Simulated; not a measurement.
## Optical spectrum of Sn2SeO (model structure), level by level

Aim: to see which settings the spectrum of Sn2SeO (model structure) depends on, and what each costs. The structure is a model built here, which may or may not match a known phase.

Program: an electronic-structure code. Level of theory: DFT, PBE, plane-wave PAW, default files, scalar-relativistic, independent-particle optical response without local fields. Results are calculated unless marked as measured.

## (1) Set-up

The cell holds 4 atoms: 2 Sn, 1 Se and 1 O. Cell: a = 4.327 Å, b = 3.757 Å, c = 29.350 Å, α = 90.0°, β = 90.0°, γ = 90.0°. All S replaced by O in a single layer of Sn2SeS. Vacuum lies along c. The height across the vacuum is the one that the program set for its solve, not the one typed.

## (2) Relaxation

Spectra hang on bond lengths, so the cell is first brought to its minimum.

This step: DFT, PBE, plane-wave PAW, default files, scalar-relativistic, relaxation.

File input.yaml:

```yaml
crystal:
  lattice:
    - [4.32715422, 0.0, 0.0]
    - [0.0, 3.75668975, 0.0]
    - [0.0, 0.0, 18.98312964]
  atoms:
    - { symbol: Sn, position: [0.0, 0.0, 0.42690976] }
    - { symbol: Sn, position: [0.53604503, 0.5, 0.57309024] }
    - { symbol: Se, position: [0.39821977, 0.5, 0.44060383] }
    - { symbol: O, position: [0.89690045, 0.0, 0.55321112] }
  periodic: [true, true, false]
kpoints:
  mp_grid: { grid: [6, 7, 1] }
scf:
  occupations: { method: fermi_dirac, width: 0.05 }
hamiltonian:
  xc: pbe
  pseudopotentials: { kind: paw }
output:
  forces: true
  stress: true
relax:
  f_tol: 0.02
  max_steps: 50
  cell: {}
```

On the command line:

```
> dft run input.yaml --threads 4 --pin off --max-ram 8192MiB --backend cpu --events-out ev --progress --plain --runs-dir out
```

Numbers of over 12 decimals in the logs are rounded to 6 here.

The program printed:

```text
[...]
cell:  # Å, volume = 540.1610 Å³
    - [4.916237, 0, 0]
    - [0, 3.743548, 0]
    - [0, 0, 29.349926]
  atoms:
    - { symbol: Sn, position: [-0.024672, -2.272209780406824e-18, 0.278739] }
    - { symbol: Sn, position: [0.641173, 0.500000, 0.372158] }
    - { symbol: Se, position: [0.375239, 0.500000, 0.290172] }
    - { symbol: O, position: [0.839426, 8.072617282521755e-18, 0.348503] }
[key lines of the parts left out:]
SCF converged after 9 iterations
Free energy (F): -18085.194130 eV
Fermi energy:    -4.190540 eV
P = ½ c Tr σ = 0.0177 N/m
```

The job ended after 34 s (4 threads of AMD EPYC 9R45, shared host; peak memory 0.97 GiB; 2.1 min of CPU time).

With the open boundary the program solves in a cell lengthened to 29.3 Å along the normal; volumes below are of that cell.

The steps of the relaxation:

```csv
step,energy less that of the first step (eV),largest force component (eV/Å),volume (Å³)
1,0.0000,1.8991,477.11
2,-0.7115,0.9363,479.62
3,-0.8619,0.4848,484.63
4,-0.9323,0.1171,499.21
5,-0.9499,0.0764,509.26
6,-0.9585,0.0628,521.66
7,-0.9612,0.0577,521.50
8,-0.9621,0.0394,521.36
9,-0.9633,0.0155,521.38
10*,-0.9826,0.0148,521.38
11,-0.9860,0.0410,527.22
12,-0.9864,0.0258,531.95
13,-0.9848,0.0488,538.36
14,-0.9860,0.0133,536.68
15*,-0.9906,0.0135,536.68
16,-0.9906,0.0209,538.14
17,-0.9892,0.0857,542.48
18,-0.9903,0.0114,540.16
19*,-0.9912,0.0114,540.16
```

Relaxation steps marked * repeat the geometry before them on a plane-wave basis chosen anew for their cell, so energy and pressure can jump there. Relaxation step 17 was tried and not accepted.

The run keeps the 2 symmetry operations that it works with, so distortions that break them were not tested.

```csv
cell as run,before,after,change
a (Å),4.327,4.916,+13.6 %
b (Å),3.757,3.744,-0.3 %
```

The atoms that moved most (Å, along periodic axes as changes of fractional coordinates times the final cell, across vacuum about the mean position):

```csv
atom,dx,dy,dz,length
Sn2,0.517,0.000,0.044,0.519
O4,-0.283,0.000,-0.273,0.393
Se3,-0.113,0.000,0.153,0.190
Sn1,-0.121,0.000,0.077,0.144
```

Final coordinates:

```cif
data_structure
_symmetry_space_group_name_H-M 'P 1'
_symmetry_Int_Tables_number 1
_cell_length_a 4.9162
_cell_length_b 3.7435
_cell_length_c 29.3499
_cell_angle_alpha 90.000
_cell_angle_beta 90.000
_cell_angle_gamma 90.000
_cell_volume 540.16
loop_
_atom_site_label
_atom_site_type_symbol
_atom_site_fract_x
_atom_site_fract_y
_atom_site_fract_z
_atom_site_occupancy
Sn1 Sn 0.97533 0.00000 0.27874 1
Sn2 Sn 0.64117 0.50000 0.37216 1
Se3 Se 0.37524 0.50000 0.29017 1
O4 O 0.83943 0.00000 0.34850 1
```

The relaxation ends with a largest force component of 0.011 eV/Å.

## (3) Spectrum

With the density converged, the vertical transitions are summed over the zone.

This step: DFT, PBE, plane-wave PAW, default files, scalar-relativistic, independent-particle optical response without local fields.

File input.yaml:

```yaml
crystal:
  lattice:
    - [4.916236559, 0.0, 0.0]
    - [0.0, 3.7435483206, 0.0]
    - [0.0, 0.0, 29.3499260054]
  atoms:
    - { symbol: Sn, position: [-0.0246718622, 0.0, 0.2787389874] }
    - { symbol: Sn, position: [0.6411725396, 0.5, 0.3721581607] }
    - { symbol: Se, position: [0.3752385009, 0.5, 0.2901724973] }
    - { symbol: O, position: [0.8394260716, 0.0, 0.3485025214] }
  periodic: [true, true, false]
kpoints:
  mp_grid: { grid: [6, 7, 1] }
scf:
  occupations: { method: fixed }
hamiltonian:
  xc: pbe
  pseudopotentials: { kind: paw }
output:
  optics:
    e_range: [0, 20]
    de: 0.05
    sigma: 0.1
    nscf_kmesh: { grid: [10, 12, 1] }
    bands: { spectra_wanted_up_to: 20 }
```

The program printed:

```text
[...]
Crystal: 4 atoms, lattice volume = 540.161 Å³
Basis set: ecut = 420 eV, 10587 PW (Γ)
Bands: 30, of which v1, the nominal top of the filled ones, is band 25 counted from 1 (24 counted from 0)
[...]
k-points: 16 of 42 (time reversal used)
[...]
SCF 1 converged in 13 iterations: F = -18085.194165 eV  dr2 = 1.53e-12
[...]
SCF converged after 13 iterations
Free energy (F): -18085.194165 eV
[...]
Fermi energy:    -4.924257 eV
[...]
(head of the table of spectra)
# eps_inf(xx yy zz) = 2.871955 2.719173 2.008279
# eps_inf_bands = all
# eps_inf_summed_bands(xx yy zz) = 2.856341 2.703994 1.992966
# eps_inf_completed(xx yy zz) = 2.871955 2.719173 2.008279
# k_sum = mesh_cells
# eps2_relative_error = 0.0009
# eps_inf_relative_error = 0.0041
# f_sum_n_eff(xx yy zz) = 26.496234 26.807335 26.689592 of n_electrons = 50.000000
# f_sum_n_eff_momentum_only(xx yy zz) = 19.161008 19.289533 19.211025
# n_bands = 178
# n_bands_set_by = photon_energy
# valid_up_to_ev = 27.941069
# evaluated_top_ev = 77.500000
# all_electron_strengths = true
# band_completion = completed
# lanczos_steps = 5
# wanted_up_to_ev = 20.000000
# change_inside_cells = 0.0003 (estimated)
```

Run time: 90 s. Hardware: 4 threads; peak memory 3.3 GiB; 5.6 min of CPU time.

Read-outs, printed or worked out from the files:

```
static polarisability along x                         : 4.372 Å
onset (0.5 % absorbance, or the direct gap if higher) : 1.587 eV
strongest absorbance peak                             : 3.189 eV
peak absorbance                                       : 16.72 %
least direct gap on the mesh                          : 1.551 eV
bands summed                                          : 178
spectra valid up to                                   : 27.94 eV
program's estimate of the k-sum error in Im epsilon   : 0.09 %
electrons in the f-sum                                : 26.50
```

The absorbance of the free sheet has structure finer than the step of the table below, so its rows give means over 0.5 eV, whole bins alone (the curve runs from 0 to 20 eV). Peaks (eV: height): E ∥ x 2.65: 9.45, 3.20: 16.7, 3.85: 16.1, 4.70: 11.7, 5.10: 9.40, 7.30: 6.54; E ∥ y 3.40: 15.4, 5.20: 15.3, 5.80: 14.3, 7.75: 7.15.

Absorbance of the free sheet against photon energy; means over each step:

```csv
photon energy (eV),E ∥ x (%),E ∥ y (%)
1.0,0,0
1.5,0.695,1.18
2.0,3.64,3.39
2.5,7.00,3.89
3.0,11.9,6.96
3.5,13.2,11.1
4.0,14.5,9.96
4.5,9.88,12.7
5.0,8.68,14.3
5.5,6.64,11.9
6.0,6.35,10.8
6.5,4.92,8.07
7.0,5.81,6.13
7.5,5.63,6.63
8.0,4.53,6.64
8.5,4.47,6.08
9.0,5.67,6.23
9.5,5.49,5.57
10.0,5.49,4.39
10.5,5.59,3.84
11.0,4.38,3.49
11.5,4.25,3.42
12.0,3.45,2.99
12.5,2.90,3.11
13.0,2.86,2.77
13.5,2.43,2.24
14.0,2.08,1.99
14.5,2.05,1.94
15.0,1.80,1.85
15.5,1.98,1.72
16.0,2.00,1.74
16.5,1.83,1.58
17.0,1.69,1.52
17.5,1.56,1.50
18.0,1.37,1.30
18.5,1.35,1.15
19.0,1.35,1.08
19.5,1.28,1.09
```

## (4) Functional PBEsol

Another local or semilocal functional on the same cell shows how much of the result is the choice of functional.

This step: DFT, PBEsol, plane-wave PAW, default files, scalar-relativistic, independent-particle optical response without local fields.

input.yaml, as its differences from that of step 3:

```diff
@@ -16,3 +16,3 @@
 hamiltonian:
-  xc: pbe
+  xc: pbesol
   pseudopotentials: { kind: paw }
```

The program printed:

```text
[...]
Crystal: 4 atoms, lattice volume = 540.161 Å³
Basis set: ecut = 420 eV, 10587 PW (Γ)
Bands: 30, of which v1, the nominal top of the filled ones, is band 25 counted from 1 (24 counted from 0)
[...]
k-points: 16 of 42 (time reversal used)
[...]
SCF 1 converged in 14 iterations: F = -17884.572620 eV  dr2 = 2.62e-12
[...]
SCF converged after 14 iterations
Free energy (F): -17884.572620 eV
[...]
Fermi energy:    -4.992078 eV
[...]
(head of the table of spectra)
# eps_inf(xx yy zz) = 2.936080 2.776903 2.012553
# eps_inf_bands = all
# eps_inf_summed_bands(xx yy zz) = 2.920409 2.761667 1.997191
# eps_inf_completed(xx yy zz) = 2.936080 2.776903 2.012553
# k_sum = mesh_cells
# eps2_relative_error = 0.0010
# eps_inf_relative_error = 0.0041
# f_sum_n_eff(xx yy zz) = 26.496899 26.813107 26.697001 of n_electrons = 50.000000
# f_sum_n_eff_momentum_only(xx yy zz) = 19.194967 19.323098 19.246305
# n_bands = 177
# n_bands_set_by = photon_energy
# valid_up_to_ev = 27.892347
# evaluated_top_ev = 77.500000
# all_electron_strengths = true
# band_completion = completed
# lanczos_steps = 5
# wanted_up_to_ev = 20.000000
# change_inside_cells = 0.0003 (estimated)
```

Elapsed: 90 s, on 4 threads; peak memory 3.3 GiB; 5.6 min of CPU time.

Numbers from this step:

```
static polarisability along x                         : 4.522 Å
onset (0.5 % absorbance, or the direct gap if higher) : 1.556 eV
strongest absorbance peak                             : 3.177 eV
peak absorbance                                       : 17.21 %
least direct gap on the mesh                          : 1.509 eV
bands summed                                          : 177
spectra valid up to                                   : 27.89 eV
program's estimate of the k-sum error in Im epsilon   : 0.1 %
```

The absorbance of the free sheet, E ∥ x has structure finer than the step of the table below, so its rows give means over 0.5 eV, whole bins alone (the curve runs from 0 to 20 eV). Peaks (eV: height): base run 2.65: 9.45, 3.20: 16.7, 3.85: 16.1, 4.70: 11.7, 5.10: 9.40, 7.30: 6.54; functional PBEsol 2.60: 9.58, 3.20: 17.1, 3.85: 15.8, 4.70: 11.5, 5.10: 9.33, 7.30: 6.51.

The runs together, line E ∥ x. Absorbance of the free sheet, E ∥ x against photon energy; means over each step:

```csv
photon energy (eV),base run (%),functional PBEsol (%)
1.0,0,0
1.5,0.695,0.974
2.0,3.64,3.92
2.5,7.00,7.46
3.0,11.9,12.4
3.5,13.2,13.4
4.0,14.5,14.1
4.5,9.88,9.81
5.0,8.68,8.36
5.5,6.64,6.48
6.0,6.35,6.22
6.5,4.92,4.93
7.0,5.81,5.66
7.5,5.63,5.76
8.0,4.53,4.72
8.5,4.47,4.44
9.0,5.67,5.67
9.5,5.49,5.65
10.0,5.49,5.44
10.5,5.59,5.54
11.0,4.38,4.33
11.5,4.25,4.27
12.0,3.45,3.44
12.5,2.90,2.85
13.0,2.86,2.80
13.5,2.43,2.34
14.0,2.08,2.03
14.5,2.05,2.03
15.0,1.80,1.79
15.5,1.98,1.97
16.0,2.00,2.00
16.5,1.83,1.81
17.0,1.69,1.68
17.5,1.56,1.55
18.0,1.37,1.35
18.5,1.35,1.33
19.0,1.35,1.33
19.5,1.28,1.27
```

The static polarisability goes from 4.37 to 4.52 Å, the least direct gap goes from 1.55 to 1.51 eV, the onset goes from 1.59 to 1.56 eV and the strongest peak goes from 3.19 to 3.18 eV, at about the same cost.

## (5) Coarser mesh, 4×6×1

A change of the response mesh tests the sum over the zone.

This step: DFT, PBE, plane-wave PAW, default files, scalar-relativistic, independent-particle optical response without local fields.

input.yaml, as its differences from that of step 4:

```diff
@@ -16,3 +16,3 @@
 hamiltonian:
-  xc: pbesol
+  xc: pbe
   pseudopotentials: { kind: paw }
@@ -23,3 +23,3 @@
     sigma: 0.1
-    nscf_kmesh: { grid: [10, 12, 1] }
+    nscf_kmesh: { grid: [4, 6, 1] }
     bands: { spectra_wanted_up_to: 20 }
```

The program printed:

```text
[...]
Crystal: 4 atoms, lattice volume = 540.161 Å³
Basis set: ecut = 420 eV, 10587 PW (Γ)
Bands: 30, of which v1, the nominal top of the filled ones, is band 25 counted from 1 (24 counted from 0)
[...]
k-points: 16 of 42 (time reversal used)
[...]
SCF 1 converged in 13 iterations: F = -18085.194165 eV  dr2 = 1.53e-12
[...]
SCF converged after 13 iterations
Free energy (F): -18085.194165 eV
[...]
Fermi energy:    -4.924257 eV
[...]
(head of the table of spectra)
# eps_inf(xx yy zz) = 2.871119 2.718617 2.008023
# eps_inf_bands = all
# eps_inf_summed_bands(xx yy zz) = 2.855554 2.703486 1.992782
# eps_inf_completed(xx yy zz) = 2.871119 2.718617 2.008023
# k_sum = mesh_cells
# eps2_relative_error = 0.0013
# eps_inf_relative_error = 0.0042
# f_sum_n_eff(xx yy zz) = 26.564432 26.878252 26.746191 of n_electrons = 50.000000
# f_sum_n_eff_momentum_only(xx yy zz) = 19.165129 19.298315 19.222191
# n_bands = 178
# n_bands_set_by = photon_energy
# valid_up_to_ev = 27.973590
# evaluated_top_ev = 77.550000
# all_electron_strengths = true
# band_completion = completed
# lanczos_steps = 5
# wanted_up_to_ev = 20.000000
# change_inside_cells = 0.0006 (estimated)
```

Run time: 29 s. Hardware: 4 threads; peak memory 2.5 GiB.

This step gave:

| Property | Result |
| --- | --- |
| static polarisability along x | 4.370 Å |
| onset (0.5 % absorbance, or the direct gap if higher) | 1.587 eV |
| strongest absorbance peak | 3.189 eV |
| peak absorbance | 16.72 % |
| least direct gap on the mesh | 1.551 eV |
| bands summed | 178 |
| spectra valid up to | 27.97 eV |
| program's estimate of the k-sum error in Im epsilon | 0.13 % |
| electrons in the f-sum | 26.56 |

The absorbance of the free sheet, E ∥ x has structure finer than the step of the table below, so its rows give means over 1 eV, whole bins alone (the curve runs from 0 to 20 eV). Peaks (eV: height): base run 2.6: 9.45, 3.2: 16.7, 3.9: 16.1, 4.7: 11.7, 5.1: 9.40, 7.3: 6.54; coarser mesh, 4×6×1 2.6: 9.44, 3.2: 16.7, 3.9: 16.1, 4.7: 11.7, 5.1: 9.39, 7.3: 6.55.

The runs together, line E ∥ x. The absorbance of the free sheet, E ∥ x by photon energy; means over each step:

```csv
photon energy (eV),base run (%),"coarser mesh, 4×6×1 (%)"
1,8.4e-4,8.5e-4
2,3.52,3.52
3,11.4,11.4
4,12.9,12.9
5,8.75,8.75
6,5.90,5.90
7,5.63,5.63
8,4.67,4.67
9,5.38,5.38
10,5.54,5.53
11,4.60,4.60
12,3.52,3.52
13,2.77,2.77
14,2.14,2.14
15,1.92,1.92
16,1.93,1.93
17,1.72,1.72
18,1.40,1.40
19,1.33,1.33
```

The static polarisability stays at 4.37 Å, the least direct gap stays at 1.55 eV, the onset stays at 1.59 eV and the strongest peak stays at 3.19 eV, in 32 % of the base run's time.

## (6) Another setting tried

In this try the input is made faulty on purpose, to show what that does.

input.yaml, as its differences from that of step 5:

```diff
@@ -15,2 +15,3 @@
   occupations: { method: fixed }
+  max_iter: 60
 hamiltonian:
@@ -23,3 +24,4 @@
     sigma: 0.1
-    nscf_kmesh: { grid: [4, 6, 1] }
+    nscf_kmesh: { grid: [10, 12, 1] }
     bands: { spectra_wanted_up_to: 20 }
+    scheme: lorentzian
```

The program printed:

```text
Error: YAML parse error: error: line 27 column 5: unknown variant `lorentzian`, expected one of fermi_dirac, gaussian, methfessel_paxton
  --> <input>:27:5
   |
25 |     nscf_kmesh: { grid: [10, 12, 1] }
26 |     bands: { spectra_wanted_up_to: 20 }
27 |     scheme: lorentzian
   |     ^ unknown variant `lorentzian`, expected one of fermi_dirac, gaussian, methfessel_paxton
```

Wall time 0.01 s (4 threads); peak memory 0.032 GiB.

The run ended with an error.

The program's message: “Error: YAML parse error: error: line 27 column 5: unknown variant `lorentzian`, expected one of fermi_dirac, gaussian, methfessel_paxton”

The change that led to it: output.optics.scheme = "lorentzian".

The cure is to go back to the base run's input.

## (7) Scissors of 0.8 eV

A scissors shift moves all empty bands up rigidly, as a cheap stand-in for the quasiparticle correction.

input.yaml, as its differences from that of step 6:

```diff
@@ -15,3 +15,2 @@
   occupations: { method: fixed }
-  max_iter: 60
 hamiltonian:
@@ -24,4 +23,4 @@
     sigma: 0.1
+    scissors: 0.8
     nscf_kmesh: { grid: [10, 12, 1] }
     bands: { spectra_wanted_up_to: 20 }
-    scheme: lorentzian
```

The program printed:

```text
[...]
Crystal: 4 atoms, lattice volume = 540.161 Å³
Basis set: ecut = 420 eV, 10587 PW (Γ)
Bands: 30, of which v1, the nominal top of the filled ones, is band 25 counted from 1 (24 counted from 0)
[...]
k-points: 16 of 42 (time reversal used)
[...]
SCF 1 converged in 13 iterations: F = -18085.194165 eV  dr2 = 1.53e-12
[...]
SCF converged after 13 iterations
Free energy (F): -18085.194165 eV
[...]
Fermi energy:    -4.924257 eV
[...]
(head of the table of spectra)
# eps_inf(xx yy zz) = 2.519818 2.409053 1.874847
# eps_inf_bands = all
# eps_inf_summed_bands(xx yy zz) = 2.503362 2.393014 1.858671
# eps_inf_completed(xx yy zz) = 2.519818 2.409053 1.874847
# k_sum = mesh_cells
# eps2_relative_error = 0.0009
# eps_inf_relative_error = 0.0042
# f_sum_n_eff(xx yy zz) = 25.600833 25.894024 25.785766 of n_electrons = 50.000000
# f_sum_n_eff_momentum_only(xx yy zz) = 18.927289 19.057612 18.970723
# n_bands = 168
# n_bands_set_by = photon_energy
# valid_up_to_ev = 27.651992
# evaluated_top_ev = 77.150000
# all_electron_strengths = true
# band_completion = completed
# lanczos_steps = 5
# wanted_up_to_ev = 20.000000
# change_inside_cells = 0.0003 (estimated)
```

Elapsed: 81 s, on 4 threads; peak memory 3.1 GiB; 5.2 min of CPU time.

Numbers from this step:

| Item | Value |
| --- | --- |
| static polarisability along x | 3.550 Å |
| onset (0.5 % absorbance, or the direct gap if higher) | 2.369 eV |
| strongest absorbance peak | 3.987 eV |
| peak absorbance | 19.98 % |
| least direct gap on the mesh | 2.351 eV |
| bands summed | 168 |
| spectra valid up to | 27.65 eV |
| program's estimate of the k-sum error in Im epsilon | 0.09 % |
| electrons in the f-sum | 25.60 |

[end of part 1 of 2]

[Logs are printed without paths, hosts, clocks, repeated set-up lines and the standing remarks that a program may print on its own settings, such as how far it seeks lower states.]

[Hosts, paths, dates, database ids (printed as entryN), source tags and the programs' standing remarks are cut or masked in the printed files.]
